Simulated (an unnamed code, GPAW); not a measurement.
# CuTe (model structure): what the settings do to the optical spectrum, part 2 of 2

How far do the settings move the optical read-outs of CuTe (model structure)? The cell was made here by substitution or stacking, whether or not such a phase is known. The cell is first relaxed with the unnamed code.

GPAW 26.7.0; DFT, LDA, plane-wave PAW (GPAW data sets), scalar-relativistic, RPA, optical limit.

So far. Step 5 (Dielectric function, RPA): The absorbance of the free sheet, E ∥ x has its highest peak at 5.71 eV. Step 6 (Carrier damping, 0.01 eV): The strongest peak hardly moves (5.715 to 5.715 eV).

## Step 7: Broadening, 0.5 eV

Only the lines' width or shape changes, not the transitions.

The input, df.py:

```python
from gpaw.response.df import DielectricFunction

df = DielectricFunction('full.gpw', frequencies={'type': 'nonlinear', 'domega0': 0.03, 'omega2': 8},
                        ecut=50,
                        eta=0.5,
                        nbands=61,
                        truncation='2D',
                        rate=0.2,
                        txt='df.txt')
for direction in ['x']:
    df.get_polarizability(xc='RPA', direction=direction, filename=f'df_{direction}.csv')
```

Run with:

```console
$ OMP_NUM_THREADS=1 python df.py
```

Numbers of over 12 decimals in the logs are rounded to 6 here.

The program printed:

```text
Using integrator: PointIntegrator
NonLinearFrequencyDescriptor(from 0.000 to 32.324 eV, 404 points)
Nonperiodic BCs:  [False False  True]
Using integrator: PointIntegrator
NonLinearFrequencyDescriptor(from 0.000 to 32.324 eV, 404 points)
Nonperiodic BCs:  [False False  True]
Using integrator: PointIntegrator

Calculating chi0 body with:
    Ground state adapter containing:
    Number of spins: 1
    Number of kpoints: 441
    Number of irreducible kpoints: 66
    Number of completely occupied states: 14
    Number of partially occupied states: 18

[...]
Integral kind: spectral function wings

Calculating drude chi0 with:
    Number of frequency points:404
    Plasma frequency decay rate: 0.2 eV

    Ground state adapter containing:
    Number of spins: 1
    Number of kpoints: 441
    Number of irreducible kpoints: 66
    Number of completely occupied states: 14
    Number of partially occupied states: 18

Symmetries of q_c:
    Direct symmetries (Uq -> q): 8
    Indirect symmetries (TUq -> q): 8
In total 16 allowed symmetries.

66 groups of equivalent kpoints. 85.034014% reduction.

Integral kind: intraband
Plasma frequency:
[[3.88-0.j 0.  +0.j 0.  +0.j]
 [0.  +0.j 3.88-0.j 0.  +0.j]
 [0.  +0.j 0.  +0.j 0.  -0.j]]
```

This step gave:

```
strongest absorbance peak : 5.630 eV
peak absorbance           : 11.45 %
```

The runs together. The absorbance of the free sheet by photon energy; read off at these points:

```
photon energy (eV)  base run (%)  broadening, 0.5 eV (%)
              1.00          6.01                    6.06
              1.50          3.84                    3.68
              2.00          2.63                    2.81
              2.50          2.18                    2.56
              3.00          2.31                    2.91
              3.50          3.51                    4.28
              4.00          7.56                    6.73
              4.50          10.9                    9.01
              5.00          12.0                    10.5
              5.50          13.4                    11.4
              5.61          14.0                    11.5
              5.71          14.4                    11.4
              6.00          11.6                    10.8
              6.50          8.91                    9.57
              7.00          10.3                    9.27
              7.50          8.69                    8.91
              8.00          9.66                    8.86
              8.21          9.68                    8.69
              8.50          8.02                    8.19
              9.00          7.29                    7.45
              9.50          7.15                    7.12
             10.00          6.92                    6.80
             10.50          6.09                    6.33
             11.00          6.14                    5.96
             11.50          4.90                    5.49
             12.00          5.07                    5.26
             12.50          4.99                    5.10
             13.00          4.87                    4.93
             13.50          4.56                    4.72
             14.00          4.50                    4.63
             14.50          4.69                    4.53
             15.00          4.15                    4.27
             15.50          3.96                    4.02
             16.00          3.51                    3.75
             16.50          3.49                    3.60
             17.00          3.38                    3.50
             17.50          3.17                    3.41
             18.00          3.39                    3.40
```

The strongest peak goes from 5.71 to 5.63 eV.

## Step 8: Local-field cutoff, 20 eV

Local fields come from the short-wavelength part of the response; the cutoff sets how many plane waves describe it.

The input, df.py:

```python
from gpaw.response.df import DielectricFunction

df = DielectricFunction('full.gpw', frequencies={'type': 'nonlinear', 'domega0': 0.03, 'omega2': 8},
                        ecut=20,
                        eta=0.15,
                        nbands=61,
                        truncation='2D',
                        rate=0.2,
                        txt='df.txt')
for direction in ['z']:
    df.get_polarizability(xc='RPA', direction=direction, filename=f'df_{direction}.csv')
```

Run with:

```console
$ OMP_NUM_THREADS=1 python df.py
```

The program printed:

```text
Using integrator: PointIntegrator
NonLinearFrequencyDescriptor(from 0.000 to 32.324 eV, 404 points)
Nonperiodic BCs:  [False False  True]
Using integrator: PointIntegrator
NonLinearFrequencyDescriptor(from 0.000 to 32.324 eV, 404 points)
Nonperiodic BCs:  [False False  True]
Using integrator: PointIntegrator

Calculating chi0 body with:
    Ground state adapter containing:
    Number of spins: 1
    Number of kpoints: 441
    Number of irreducible kpoints: 66
    Number of completely occupied states: 14
    Number of partially occupied states: 18

[...]
Integral kind: spectral function wings

Calculating drude chi0 with:
    Number of frequency points:404
    Plasma frequency decay rate: 0.2 eV

    Ground state adapter containing:
    Number of spins: 1
    Number of kpoints: 441
    Number of irreducible kpoints: 66
    Number of completely occupied states: 14
    Number of partially occupied states: 18

Symmetries of q_c:
    Direct symmetries (Uq -> q): 8
    Indirect symmetries (TUq -> q): 8
In total 16 allowed symmetries.

66 groups of equivalent kpoints. 85.034014% reduction.

Integral kind: intraband
Plasma frequency:
[[3.88-0.j 0.  +0.j 0.  +0.j]
 [0.  +0.j 3.88-0.j 0.  +0.j]
 [0.  +0.j 0.  +0.j 0.  -0.j]]
```

The local-field cutoff is low, so local fields may not be converged.

The runs together. Table of Im polarisability per area by photon energy; read off at these points:

```
photon energy (eV)  base run (Å)  local-field cutoff, 20 eV (Å)
              1.00       0.00594                        0.00599
              1.50        0.0105                         0.0107
              2.00       0.00976                        0.00967
              2.50       0.00584                        0.00579
              3.00       0.00659                        0.00663
              3.50        0.0115                         0.0117
              4.00        0.0275                         0.0277
              4.50        0.0510                         0.0504
              5.00        0.0597                         0.0620
              5.50        0.0837                         0.0859
              6.00         0.101                          0.103
              6.50         0.225                          0.226
              7.00         0.151                          0.151
              7.50         0.124                          0.123
              8.00         0.118                          0.118
              8.50         0.112                          0.114
              9.00         0.132                          0.135
              9.50         0.160                          0.159
             10.00         0.158                          0.158
             10.50         0.197                          0.198
             11.00         0.242                          0.242
             11.50         0.257                          0.254
             12.00         0.296                          0.297
             12.50         0.343                          0.347
             13.00         0.395                          0.397
             13.50         0.437                          0.434
             14.00         0.470                          0.466
             14.50         0.525                          0.523
             15.00         0.582                          0.579
             15.50         0.632                          0.646
             16.00         0.740                          0.749
             16.50         0.759                          0.773
             17.00         0.916                          0.908
             17.17         0.928                          0.916
             17.50         0.887                          0.878
             18.00         0.853                          0.836
```

## Step 9: Fewer bands

The geometry of step 5 again, with the band count changed.

How many empty bands does the window need?

The input, df.py:

```python
from gpaw.response.df import DielectricFunction

df = DielectricFunction('full.gpw', frequencies={'type': 'nonlinear', 'domega0': 0.03, 'omega2': 8},
                        ecut=50,
                        eta=0.15,
                        nbands=31,
                        truncation='2D',
                        rate=0.2,
                        txt='df.txt')
for direction in ['x']:
    df.get_polarizability(xc='RPA', direction=direction, filename=f'df_{direction}.csv')
```

Run with:

```console
$ OMP_NUM_THREADS=1 python df.py
```

The program printed:

```text
Using integrator: PointIntegrator
NonLinearFrequencyDescriptor(from 0.000 to 23.153 eV, 352 points)
Nonperiodic BCs:  [False False  True]
Using integrator: PointIntegrator
NonLinearFrequencyDescriptor(from 0.000 to 23.153 eV, 352 points)
Nonperiodic BCs:  [False False  True]
Using integrator: PointIntegrator

Calculating chi0 body with:
    Ground state adapter containing:
    Number of spins: 1
    Number of kpoints: 441
    Number of irreducible kpoints: 66
    Number of completely occupied states: 14
    Number of partially occupied states: 18

[...]
Integral kind: spectral function wings

Calculating drude chi0 with:
    Number of frequency points:352
    Plasma frequency decay rate: 0.2 eV

    Ground state adapter containing:
    Number of spins: 1
    Number of kpoints: 441
    Number of irreducible kpoints: 66
    Number of completely occupied states: 14
    Number of partially occupied states: 18

Symmetries of q_c:
    Direct symmetries (Uq -> q): 8
    Indirect symmetries (TUq -> q): 8
In total 16 allowed symmetries.

66 groups of equivalent kpoints. 85.034014% reduction.

Integral kind: intraband
Plasma frequency:
[[3.88-0.j 0.  +0.j 0.  +0.j]
 [0.  +0.j 3.88-0.j 0.  +0.j]
 [0.  +0.j 0.  +0.j 0.  -0.j]]
```

The runs together. Table of absorbance of the free sheet by photon energy; read off at these points:

```
photon energy (eV)  base run (%)  fewer bands (%)
              1.00          6.01             6.00
              1.50          3.84             3.84
              2.00          2.63             2.63
              2.50          2.18             2.18
              3.00          2.31             2.31
              3.50          3.51             3.48
              4.00          7.56             7.49
              4.50          10.9             10.8
              5.00          12.0             12.0
              5.50          13.4                -
              5.71          14.4                -
              6.00          11.6                -
              6.50          8.91                -
              7.00          10.3                -
              7.50          8.69                -
              8.00          9.66                -
              8.21          9.68                -
              8.50          8.02                -
              9.00          7.29                -
              9.50          7.15                -
             10.00          6.92                -
             10.50          6.09                -
             11.00          6.14                -
             11.50          4.90                -
             12.00          5.07                -
             12.50          4.99                -
             13.00          4.87                -
             13.50          4.56                -
             14.00          4.50                -
             14.50          4.69                -
             15.00          4.15                -
             15.50          3.96                -
             16.00          3.51                -
             16.50          3.49                -
             17.00          3.38                -
             17.50          3.17                -
             18.00          3.39                -
```

The absorbance of the free sheet (base run) has its highest peak at 5.71 eV.

## Step 10: Summary of results

| Item | Value |
| --- | --- |
| strongest absorbance peak | 5.71 eV |
| peak absorbance | 14.4 % |

In the base run the highest peak of the absorbance, the carriers’ rise at the lowest energies apart, is 14.4 % of normally incident light, at 5.71 eV (E ∥ x, up to 18 eV). The carriers' damping of 0.2 eV is typed, not computed; it shapes the response at the lowest energies. Spin-orbit coupling is left out although heavy atoms are present. The sum runs over mesh points, so small or evenly spaced maxima can still be ripples of the mesh. The curves end at 18 eV, about where the summed bands run out. GPAW gives the polarisability directly, with the Coulomb interaction cut off across the sheet. In this version of GPAW the matrix elements of the optical limit are incomplete, which can lower ε − 1 by up to a tenth where first-row anions or d states rule, and shift it by more in d metals. GPAW's carrier term has the form −ωp²/(ω + i·rate)², which damps like twice the rate and fails at low energy, so the curves leave the lowest energies out.

[Machine, clock and banner lines and Python warnings are left out of the logs.]

[Logs are printed without paths, hosts, clocks, repeated set-up lines and the standing remarks that a program may print on its own settings, such as how far it seeks lower states.]

[Hosts, paths, dates, database ids (printed as entryN), source tags and the programs' standing remarks are cut or masked in the printed files.]
